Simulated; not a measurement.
## Cost against accuracy in the optics of BP

How far do the settings move the optical read-outs of BP?

Main program and level: unnamed code; DFT, PBE, plane-wave PAW, default files, scalar-relativistic, independent-particle optical response without local fields.

## (1) The structure

Symmetry: F-43m, No. 216, cubic system. Conventional cell: a = 4.538 Å, b = 4.538 Å, c = 4.538 Å, α = 90.00°, β = 90.00°, γ = 90.00°. P has 4 B at 1.97 Å nearest. B has 4 P at 1.97 Å nearest. Farther neighbours are not listed.

## (2) Spectrum

With the density converged, the vertical transitions are summed over the zone.

Contents of input.yaml:

```yaml
crystal:
  lattice:
    - [0.0, 2.269, 2.269]
    - [2.269, 0.0, 2.269]
    - [2.269, 2.269, 0.0]
  atoms:
    - { symbol: P, position: [0.75, 0.75, 0.75] }
    - { symbol: B, position: [0.0, 0.0, 0.0] }
kpoints:
  mp_grid: { grid: [9, 9, 9] }
scf:
  occupations: { method: fixed }
hamiltonian:
  xc: pbe
  pseudopotentials: { kind: paw }
output:
  optics:
    e_range: [0, 14]
    de: 0.05
    sigma: 0.1
    nscf_kmesh: { grid: [8, 8, 8] }
    bands: { spectra_wanted_up_to: 14 }
```

Command:

```bash
dft run input.yaml --threads 4 --pin off --max-ram 8192MiB --backend cpu --events-out ev --progress --plain --runs-dir out
```

Numbers of over 12 decimals in the logs are rounded to 6 here.

The log of the run:

```text
[...]
Crystal: 2 atoms, lattice volume = 23.363 Å³
Basis set: ecut = 420 eV, 459 PW (Γ)
Bands: 8, of which v1, the nominal top of the filled ones, is band 4 counted from 1 (3 counted from 0)
[...]
Space group: F-43m (ITA 216), of the structure as read, at distance tolerance 2.9e-5 Å
k-points: 35 of 729 (time reversal used)
[...]
preconditioner: auto → none  [insulator: Δε(μ)=1.255 eV  Ē_g=12.797 eV  n_scr=0 (ndim 8)  ℏωp=21.7 eV  f_vac=0.000  ε∞_Penn≈3.9]
[...]
SCF 1 converged in 8 iterations: F = -912.445932 eV  dr2 = 2.23e-12
[...]
SCF converged after 8 iterations
Free energy (F): -912.445932 eV
[...]
Fermi energy:    9.264577 eV
[...]
(head of the table of spectra)
# eps_inf(xx yy zz) = 9.492374 9.492374 9.492374
# eps_inf_bands = all
# eps_inf_summed_bands(xx yy zz) = 9.468579 9.468579 9.468579
# eps_inf_completed(xx yy zz) = 9.492374 9.492374 9.492374
# k_sum = mesh_cells
# eps2_relative_error = 0.0040
# eps_inf_relative_error = 0.0038
# f_sum_n_eff(xx yy zz) = 6.850020 6.850020 6.850020 of n_electrons = 8.000000
# f_sum_n_eff_momentum_only(xx yy zz) = 8.321062 8.321062 8.321062
# n_bands = 14
# n_bands_set_by = photon_energy
# valid_up_to_ev = 15.365582
# evaluated_top_ev = 37.050000
# all_electron_strengths = true
# band_completion = completed
# lanczos_steps = 6
# wanted_up_to_ev = 14.000000
# change_inside_cells = 0.0002 (estimated)
```

Elapsed: 5 s, on 4 threads of AMD EPYC (Zen 3), shared host; peak memory 0.42 GiB.

Numbers from this step:

| Item | Value |
| --- | --- |
| electronic dielectric constant ε∞, mean over x, y and z (by symmetry where fewer were run) | 9.492 |
| absorption onset, first axis (α over 10⁴ cm⁻¹, or the direct gap if that lies higher) | 3.404 eV |
| main peak of Im epsilon, first axis | 5.839 eV |
| photocurrent from vertical transitions in a film 500 nm thick on a perfect mirror (two passes), AM1.5G, no front reflection, all carriers collected | 0.5936 mA/cm² |
| least direct gap on the mesh | 3.404 eV |
| bands summed | 14 |
| spectra valid up to | 15.37 eV |
| program's estimate of the k-sum error in Im epsilon | 0.4 % |
| electrons in the f-sum | 6.850 |

The Im ε, any direction has structure finer than the step of the table below, so its rows give means over 0.5 eV, whole bins alone (the curve runs from 0 to 14 eV). Peaks (eV: height): 5.85: 49.7.

Table of Im ε, any direction by photon energy; means over each step:

| photon energy (eV) | Im ε, any direction |
| --- | --- |
| 3.0 | 9.9e-4 |
| 3.5 | 1.90 |
| 4.0 | 4.91 |
| 4.5 | 7.32 |
| 5.0 | 11.1 |
| 5.5 | 25.2 |
| 6.0 | 36.7 |
| 6.5 | 18.7 |
| 7.0 | 12.5 |
| 7.5 | 9.24 |
| 8.0 | 7.49 |
| 8.5 | 6.02 |
| 9.0 | 4.74 |
| 9.5 | 3.69 |
| 10.0 | 2.95 |
| 10.5 | 2.59 |
| 11.0 | 2.34 |
| 11.5 | 1.90 |
| 12.0 | 1.73 |
| 12.5 | 1.47 |
| 13.0 | 1.22 |
| 13.5 | 1.08 |

## (3) Scissors of 0.4 eV

A scissors shift moves all empty bands up rigidly, as a cheap stand-in for the quasiparticle correction.

input.yaml: that of step 2 with these lines changed.

```diff
@@ -20,2 +20,3 @@
     sigma: 0.1
+    scissors: 0.4
     nscf_kmesh: { grid: [8, 8, 8] }
```

The log of the run:

```text
[...]
Crystal: 2 atoms, lattice volume = 23.363 Å³
Basis set: ecut = 420 eV, 459 PW (Γ)
Bands: 8, of which v1, the nominal top of the filled ones, is band 4 counted from 1 (3 counted from 0)
[...]
k-points: 35 of 729 (time reversal used)
[...]
SCF 1 converged in 8 iterations: F = -912.445932 eV  dr2 = 2.23e-12
[...]
SCF converged after 8 iterations
Free energy (F): -912.445932 eV
[...]
Fermi energy:    9.264577 eV
[...]
(head of the table of spectra)
# eps_inf(xx yy zz) = 8.966336 8.966336 8.966336
# eps_inf_bands = all
# eps_inf_summed_bands(xx yy zz) = 8.942362 8.942362 8.942362
# eps_inf_completed(xx yy zz) = 8.966336 8.966336 8.966336
# k_sum = mesh_cells
# eps2_relative_error = 0.0040
# eps_inf_relative_error = 0.0040
# f_sum_n_eff(xx yy zz) = 6.850020 6.850020 6.850020 of n_electrons = 8.000000
# f_sum_n_eff_momentum_only(xx yy zz) = 8.321062 8.321062 8.321062
# n_bands = 14
# n_bands_set_by = photon_energy
# valid_up_to_ev = 15.765582
# evaluated_top_ev = 37.450000
# all_electron_strengths = true
# band_completion = completed
# lanczos_steps = 5
# wanted_up_to_ev = 14.000000
# change_inside_cells = 0.0001 (estimated)
```

Wall time 4.5 s (4 threads); peak memory 0.42 GiB.

Read-outs, printed or worked out from the files:

| Property | Result |
| --- | --- |
| electronic dielectric constant ε∞, mean over x, y and z (by symmetry where fewer were run) | 8.966 |
| absorption onset, first axis (α over 10⁴ cm⁻¹, or the direct gap if that lies higher) | 3.804 eV |
| main peak of Im epsilon, first axis | 6.239 eV |
| least direct gap on the mesh | 3.804 eV |
| spectra valid up to | 15.77 eV |

The Im ε has structure finer than the step of the table below, so its rows give means over 0.5 eV, whole bins alone (the curve runs from 0 to 14 eV). Peaks (eV: height): base run 5.85: 49.7; scissors of 0.4 eV 6.25: 49.7.

The runs together. Table of Im ε by photon energy; means over each step:

| photon energy (eV) | base run | scissors of 0.4 eV |
| --- | --- | --- |
| 3.0 | 9.9e-4 | 0 |
| 3.5 | 1.90 | 0.0259 |
| 4.0 | 4.91 | 2.69 |
| 4.5 | 7.32 | 5.35 |
| 5.0 | 11.1 | 7.91 |
| 5.5 | 25.2 | 12.2 |
| 6.0 | 36.7 | 31.8 |
| 6.5 | 18.7 | 31.3 |
| 7.0 | 12.5 | 17.4 |
| 7.5 | 9.24 | 11.6 |
| 8.0 | 7.49 | 8.86 |
| 8.5 | 6.02 | 7.17 |
| 9.0 | 4.74 | 5.74 |
| 9.5 | 3.69 | 4.51 |
| 10.0 | 2.95 | 3.52 |
| 10.5 | 2.59 | 2.85 |
| 11.0 | 2.34 | 2.53 |
| 11.5 | 1.90 | 2.26 |
| 12.0 | 1.73 | 1.84 |
| 12.5 | 1.47 | 1.70 |
| 13.0 | 1.22 | 1.41 |
| 13.5 | 1.08 | 1.19 |

ε∞ goes from 9.49 to 8.97, the least direct gap goes from 3.40 to 3.80 eV, the onset goes from 3.40 to 3.80 eV and the main peak goes from 5.84 to 6.24 eV, at about the same cost.

## (4) Scissors of 0.8 eV

The gap is opened by hand; the transitions move up and the static response falls.

input.yaml: that of step 3 with these lines changed.

```diff
@@ -20,3 +20,3 @@
     sigma: 0.1
-    scissors: 0.4
+    scissors: 0.8
     nscf_kmesh: { grid: [8, 8, 8] }
```

The log of the run:

```text
[...]
Crystal: 2 atoms, lattice volume = 23.363 Å³
Basis set: ecut = 420 eV, 459 PW (Γ)
Bands: 8, of which v1, the nominal top of the filled ones, is band 4 counted from 1 (3 counted from 0)
[...]
k-points: 35 of 729 (time reversal used)
[...]
SCF 1 converged in 8 iterations: F = -912.445932 eV  dr2 = 2.23e-12
[...]
SCF converged after 8 iterations
Free energy (F): -912.445932 eV
[...]
Fermi energy:    9.264577 eV
[...]
(head of the table of spectra)
# eps_inf(xx yy zz) = 8.504521 8.504521 8.504521
# eps_inf_bands = all
# eps_inf_summed_bands(xx yy zz) = 8.480786 8.480786 8.480786
# eps_inf_completed(xx yy zz) = 8.504521 8.504521 8.504521
# k_sum = mesh_cells
# eps2_relative_error = 0.0040
# eps_inf_relative_error = 0.0040
# f_sum_n_eff(xx yy zz) = 6.850020 6.850020 6.850020 of n_electrons = 8.000000
# f_sum_n_eff_momentum_only(xx yy zz) = 8.321062 8.321062 8.321062
# n_bands = 14
# n_bands_set_by = photon_energy
# valid_up_to_ev = 16.165582
# evaluated_top_ev = 37.850000
# all_electron_strengths = true
# band_completion = completed
# lanczos_steps = 5
# wanted_up_to_ev = 14.000000
# change_inside_cells = 0.0001 (estimated)
```

Wall time 4.4 s (4 threads); peak memory 0.42 GiB.

This step gave:

```
electronic dielectric constant ε∞, mean over x, y and z (by symmetry where fewer were run) : 8.505
absorption onset, first axis (α over 10⁴ cm⁻¹, or the direct gap if that lies higher)      : 4.204 eV
main peak of Im epsilon, first axis                                                        : 6.639 eV
least direct gap on the mesh                                                               : 4.204 eV
spectra valid up to                                                                        : 16.17 eV
```

The Im ε has structure finer than the step of the table below, so its rows give means over 0.5 eV, whole bins alone (the curve runs from 0 to 14 eV). Peaks (eV: height): base run 5.85: 49.7; scissors of 0.8 eV 6.65: 49.7.

The runs together. Table of Im ε by photon energy; means over each step:

| photon energy (eV) | base run | scissors of 0.8 eV |
| --- | --- | --- |
| 3.0 | 9.9e-4 | 0 |
| 3.5 | 1.90 | 0 |
| 4.0 | 4.91 | 0.189 |
| 4.5 | 7.32 | 3.43 |
| 5.0 | 11.1 | 5.79 |
| 5.5 | 25.2 | 8.57 |
| 6.0 | 36.7 | 13.7 |
| 6.5 | 18.7 | 37.7 |
| 7.0 | 12.5 | 25.9 |
| 7.5 | 9.24 | 16.1 |
| 8.0 | 7.49 | 10.9 |
| 8.5 | 6.02 | 8.51 |
| 9.0 | 4.74 | 6.87 |
| 9.5 | 3.69 | 5.46 |
| 10.0 | 2.95 | 4.29 |
| 10.5 | 2.59 | 3.36 |
| 11.0 | 2.34 | 2.77 |
| 11.5 | 1.90 | 2.49 |
| 12.0 | 1.73 | 2.16 |
| 12.5 | 1.47 | 1.81 |
| 13.0 | 1.22 | 1.65 |
| 13.5 | 1.08 | 1.36 |

ε∞ goes from 9.49 to 8.50, the least direct gap goes from 3.40 to 4.20 eV, the onset goes from 3.40 to 4.20 eV and the main peak goes from 5.84 to 6.64 eV, at about the same cost.

## (5) Scissors of 1.2 eV

input.yaml: that of step 4 with these lines changed.

```diff
@@ -20,3 +20,3 @@
     sigma: 0.1
-    scissors: 0.8
+    scissors: 1.2
     nscf_kmesh: { grid: [8, 8, 8] }
```

The log of the run:

```text
[...]
Crystal: 2 atoms, lattice volume = 23.363 Å³
Basis set: ecut = 420 eV, 459 PW (Γ)
Bands: 8, of which v1, the nominal top of the filled ones, is band 4 counted from 1 (3 counted from 0)
[...]
k-points: 35 of 729 (time reversal used)
[...]
SCF 1 converged in 8 iterations: F = -912.445932 eV  dr2 = 2.23e-12
[...]
SCF converged after 8 iterations
Free energy (F): -912.445932 eV
[...]
Fermi energy:    9.264577 eV
[...]
(head of the table of spectra)
# eps_inf(xx yy zz) = 8.095289 8.095289 8.095289
# eps_inf_bands = all
# eps_inf_summed_bands(xx yy zz) = 8.068860 8.068860 8.068860
# eps_inf_completed(xx yy zz) = 8.095289 8.095289 8.095289
# k_sum = mesh_cells
# eps2_relative_error = 0.0040
# eps_inf_relative_error = 0.0039
# f_sum_n_eff(xx yy zz) = 6.807919 6.807919 6.807919 of n_electrons = 8.000000
# f_sum_n_eff_momentum_only(xx yy zz) = 8.274058 8.274058 8.274058
# n_bands = 13
# n_bands_set_by = photon_energy
# valid_up_to_ev = 16.565582
# evaluated_top_ev = 36.600000
# all_electron_strengths = true
# band_completion = completed
# lanczos_steps = 6
# wanted_up_to_ev = 14.000000
# change_inside_cells = 0.0001 (estimated)
```

The job ended after 4.8 s (4 threads; peak memory 0.41 GiB).

Read-outs, printed or worked out from the files:

```
electronic dielectric constant ε∞, mean over x, y and z (by symmetry where fewer were run) : 8.095
absorption onset, first axis (α over 10⁴ cm⁻¹, or the direct gap if that lies higher)      : 4.604 eV
main peak of Im epsilon, first axis                                                        : 7.039 eV
least direct gap on the mesh                                                               : 4.604 eV
bands summed                                                                               : 13
spectra valid up to                                                                        : 16.57 eV
electrons in the f-sum                                                                     : 6.808
```

The Im ε has structure finer than the step of the table below, so its rows give means over 0.5 eV, whole bins alone (the curve runs from 0 to 14 eV). Peaks (eV: height): base run 5.85: 49.7; scissors of 1.2 eV 7.05: 49.7.

The runs together. Table of Im ε by photon energy; means over each step:

| photon energy (eV) | base run | scissors of 1.2 eV |
| --- | --- | --- |
| 3.0 | 9.9e-4 | 0 |
| 3.5 | 1.90 | 0 |
| 4.0 | 4.91 | 0 |
| 4.5 | 7.32 | 0.592 |
| 5.0 | 11.1 | 4.00 |
| 5.5 | 25.2 | 6.26 |
| 6.0 | 36.7 | 9.30 |
| 6.5 | 18.7 | 16.0 |
| 7.0 | 12.5 | 40.6 |
| 7.5 | 9.24 | 22.3 |
| 8.0 | 7.49 | 14.7 |
| 8.5 | 6.02 | 10.2 |
| 9.0 | 4.74 | 8.17 |
| 9.5 | 3.69 | 6.58 |
| 10.0 | 2.95 | 5.19 |
| 10.5 | 2.59 | 4.07 |
| 11.0 | 2.34 | 3.21 |
| 11.5 | 1.90 | 2.70 |
| 12.0 | 1.73 | 2.45 |
| 12.5 | 1.47 | 2.06 |
| 13.0 | 1.22 | 1.78 |
| 13.5 | 1.08 | 1.60 |

ε∞ goes from 9.49 to 8.10, the least direct gap goes from 3.40 to 4.60 eV, the onset goes from 3.40 to 4.60 eV and the main peak goes from 5.84 to 7.04 eV, at about the same cost.

## (6) Scissors of 1.6 eV

input.yaml: that of step 5 with these lines changed.

```diff
@@ -20,3 +20,3 @@
     sigma: 0.1
-    scissors: 1.2
+    scissors: 1.6
     nscf_kmesh: { grid: [8, 8, 8] }
```

The log of the run:

```text
[...]
Crystal: 2 atoms, lattice volume = 23.363 Å³
Basis set: ecut = 420 eV, 459 PW (Γ)
Bands: 8, of which v1, the nominal top of the filled ones, is band 4 counted from 1 (3 counted from 0)
[...]
k-points: 35 of 729 (time reversal used)
[...]
SCF 1 converged in 8 iterations: F = -912.445932 eV  dr2 = 2.23e-12
[...]
SCF converged after 8 iterations
Free energy (F): -912.445932 eV
[...]
Fermi energy:    9.264577 eV
[...]
(head of the table of spectra)
# eps_inf(xx yy zz) = 7.731092 7.731092 7.731092
# eps_inf_bands = all
# eps_inf_summed_bands(xx yy zz) = 7.704412 7.704412 7.704412
# eps_inf_completed(xx yy zz) = 7.731092 7.731092 7.731092
# k_sum = mesh_cells
# eps2_relative_error = 0.0040
# eps_inf_relative_error = 0.0042
# f_sum_n_eff(xx yy zz) = 6.807919 6.807919 6.807919 of n_electrons = 8.000000
# f_sum_n_eff_momentum_only(xx yy zz) = 8.274058 8.274058 8.274058
# n_bands = 13
# n_bands_set_by = photon_energy
# valid_up_to_ev = 16.965582
# evaluated_top_ev = 37.000000
# all_electron_strengths = true
# band_completion = completed
# lanczos_steps = 5
# wanted_up_to_ev = 14.000000
# change_inside_cells = 0.0001 (estimated)
```

Elapsed: 4.9 s, on 4 threads; peak memory 0.42 GiB.

Read-outs, printed or worked out from the files:

```
electronic dielectric constant ε∞, mean over x, y and z (by symmetry where fewer were run) : 7.731
absorption onset, first axis (α over 10⁴ cm⁻¹, or the direct gap if that lies higher)      : 5.004 eV
main peak of Im epsilon, first axis                                                        : 7.439 eV
least direct gap on the mesh                                                               : 5.004 eV
spectra valid up to                                                                        : 16.97 eV
```

The Im ε has structure finer than the step of the table below, so its rows give means over 0.5 eV, whole bins alone (the curve runs from 0 to 14 eV). Peaks (eV: height): base run 5.85: 49.7; scissors of 1.6 eV 7.45: 49.7.

The runs together. Im ε against photon energy; means over each step:

| photon energy (eV) | base run | scissors of 1.6 eV |
| --- | --- | --- |
| 3.0 | 9.9e-4 | 0 |
| 3.5 | 1.90 | 0 |
| 4.0 | 4.91 | 0 |
| 4.5 | 7.32 | 0 |
| 5.0 | 11.1 | 1.19 |
| 5.5 | 25.2 | 4.47 |
| 6.0 | 36.7 | 6.77 |
| 6.5 | 18.7 | 10.1 |
| 7.0 | 12.5 | 19.7 |
| 7.5 | 9.24 | 40.2 |
| 8.0 | 7.49 | 20.2 |
| 8.5 | 6.02 | 13.5 |
| 9.0 | 4.74 | 9.71 |
| 9.5 | 3.69 | 7.83 |
| 10.0 | 2.95 | 6.30 |
| 10.5 | 2.59 | 4.96 |
| 11.0 | 2.34 | 3.88 |
| 11.5 | 1.90 | 3.07 |
| 12.0 | 1.73 | 2.64 |
| 12.5 | 1.47 | 2.41 |
| 13.0 | 1.22 | 1.97 |
| 13.5 | 1.08 | 1.76 |

ε∞ goes from 9.49 to 7.73, the least direct gap goes from 3.40 to 5.00 eV, the onset goes from 3.40 to 5.00 eV and the main peak goes from 5.84 to 7.44 eV, at about the same cost.

## (7) Scissors of 2 eV

input.yaml: that of step 6 with these lines changed.

```diff
@@ -20,3 +20,3 @@
     sigma: 0.1
-    scissors: 1.6
+    scissors: 2.0
     nscf_kmesh: { grid: [8, 8, 8] }
```

The log of the run:

```text
[...]
Crystal: 2 atoms, lattice volume = 23.363 Å³
Basis set: ecut = 420 eV, 459 PW (Γ)
Bands: 8, of which v1, the nominal top of the filled ones, is band 4 counted from 1 (3 counted from 0)
[...]
k-points: 35 of 729 (time reversal used)
[...]
SCF 1 converged in 8 iterations: F = -912.445932 eV  dr2 = 2.23e-12
[...]
SCF converged after 8 iterations
Free energy (F): -912.445932 eV
[...]
Fermi energy:    9.264577 eV
[...]
(head of the table of spectra)
# eps_inf(xx yy zz) = 7.403468 7.403468 7.403468
# eps_inf_bands = all
# eps_inf_summed_bands(xx yy zz) = 7.377064 7.377064 7.377064
# eps_inf_completed(xx yy zz) = 7.403468 7.403468 7.403468
# k_sum = mesh_cells
# eps2_relative_error = 0.0040
# eps_inf_relative_error = 0.0042
# f_sum_n_eff(xx yy zz) = 6.807919 6.807919 6.807919 of n_electrons = 8.000000
# f_sum_n_eff_momentum_only(xx yy zz) = 8.274058 8.274058 8.274058
# n_bands = 13
# n_bands_set_by = photon_energy
# valid_up_to_ev = 17.365582
# evaluated_top_ev = 37.400000
# all_electron_strengths = true
# band_completion = completed
# lanczos_steps = 5
# wanted_up_to_ev = 14.000000
# change_inside_cells = 0.0001 (estimated)
```

Wall time 3.8 s (4 threads); peak memory 0.41 GiB.

Numbers from this step:

* electronic dielectric constant ε∞, mean over x, y and z (by symmetry where fewer were run): 7.403
* absorption onset, first axis (α over 10⁴ cm⁻¹, or the direct gap if that lies higher): 5.404 eV
* main peak of Im epsilon, first axis: 7.839 eV
* least direct gap on the mesh: 5.404 eV
* spectra valid up to: 17.37 eV

The Im ε has structure finer than the step of the table below, so its rows give means over 0.5 eV, whole bins alone (the curve runs from 0 to 14 eV). Peaks (eV: height): base run 5.85: 49.7; scissors of 2 eV 7.85: 49.7.

The runs together. Table of Im ε by photon energy; means over each step:

| photon energy (eV) | base run | scissors of 2 eV |
| --- | --- | --- |
| 3.0 | 9.9e-4 | 0 |
| 3.5 | 1.90 | 0 |
| 4.0 | 4.91 | 0 |
| 4.5 | 7.32 | 0 |
| 5.0 | 11.1 | 9.9e-4 |
| 5.5 | 25.2 | 1.90 |
| 6.0 | 36.7 | 4.91 |
| 6.5 | 18.7 | 7.32 |
| 7.0 | 12.5 | 11.1 |
| 7.5 | 9.24 | 25.2 |
| 8.0 | 7.49 | 36.7 |
| 8.5 | 6.02 | 18.7 |
| 9.0 | 4.74 | 12.5 |
| 9.5 | 3.69 | 9.24 |
| 10.0 | 2.95 | 7.49 |
| 10.5 | 2.59 | 6.02 |
| 11.0 | 2.34 | 4.74 |
| 11.5 | 1.90 | 3.69 |
| 12.0 | 1.73 | 2.95 |
| 12.5 | 1.47 | 2.59 |
| 13.0 | 1.22 | 2.34 |
| 13.5 | 1.08 | 1.90 |

ε∞ goes from 9.49 to 7.40, the least direct gap goes from 3.40 to 5.40 eV, the onset goes from 3.40 to 5.40 eV and the main peak goes from 5.84 to 7.84 eV, in 76 % of the base run's time.

## (8) Runs side by side

Times are for 4 threads of AMD EPYC (Zen 3), shared host. The runs compared:

| no. | run | electronic dielectric constant ε∞, mean over x, y and z (by symmetry where fewer were run) | absorption onset, first axis (α over 10⁴ cm⁻¹, or the direct gap if that lies higher) (eV) | main peak of Im epsilon, first axis (eV) | time | memory (GiB) |
| --- | --- | --- | --- | --- | --- | --- |
| 1 | spectrum | 9.492 | 3.404 | 5.839 | 5 s | 0.42 |
| 2 | scissors of 0.4 eV | 8.966 | 3.804 | 6.239 | 4.5 s | 0.42 |
| 3 | scissors of 0.8 eV | 8.505 | 4.204 | 6.639 | 4.4 s | 0.42 |
| 4 | scissors of 1.2 eV | 8.095 | 4.604 | 7.039 | 4.8 s | 0.41 |
| 5 | scissors of 1.6 eV | 7.731 | 5.004 | 7.439 | 4.9 s | 0.42 |
| 6 | scissors of 2 eV | 7.403 | 5.404 | 7.839 | 3.8 s | 0.41 |

## (9) Summary of results

```
electronic dielectric constant ε∞, mean over x, y and z (by symmetry where fewer were run) (independent particles)                                  : 9.49
absorption onset, first axis (α over 10⁴ cm⁻¹, or the direct gap if that lies higher)                                                               : 3.40 eV
main peak of Im epsilon, first axis                                                                                                                 : 5.84 eV
photocurrent from vertical transitions in a film 500 nm thick on a perfect mirror (two passes), AM1.5G, no front reflection, all carriers collected : 0.594 mA/cm²
```

**Reading.** ε∞ moves most in “scissors of 2 eV” (-22 %), “scissors of 1.6 eV” (-19 %) and “scissors of 1.2 eV” (-15 %). Lines 0.1 eV wide carry a tail of absorption under the direct gap, past the threshold already at 3.33 eV. Across the runs of step 8 the electronic dielectric constant ε∞, mean over x, y and z (by symmetry where fewer were run) runs from 7.40 (scissors of 2 eV) to 9.49 (spectrum). Excitons and phonon-assisted transitions are missing, and so are local fields; PBE gaps are as a rule too small, which pulls the onset down and ε∞ up. In the base run ε includes the program's bounded estimate of what the bands above those summed add.

[Logs are printed without paths, hosts, clocks, repeated set-up lines and the standing remarks that a program may print on its own settings, such as how far it seeks lower states.]

[Hosts, paths, dates, database ids (printed as entryN), source tags and the programs' standing remarks are cut or masked in the printed files.]
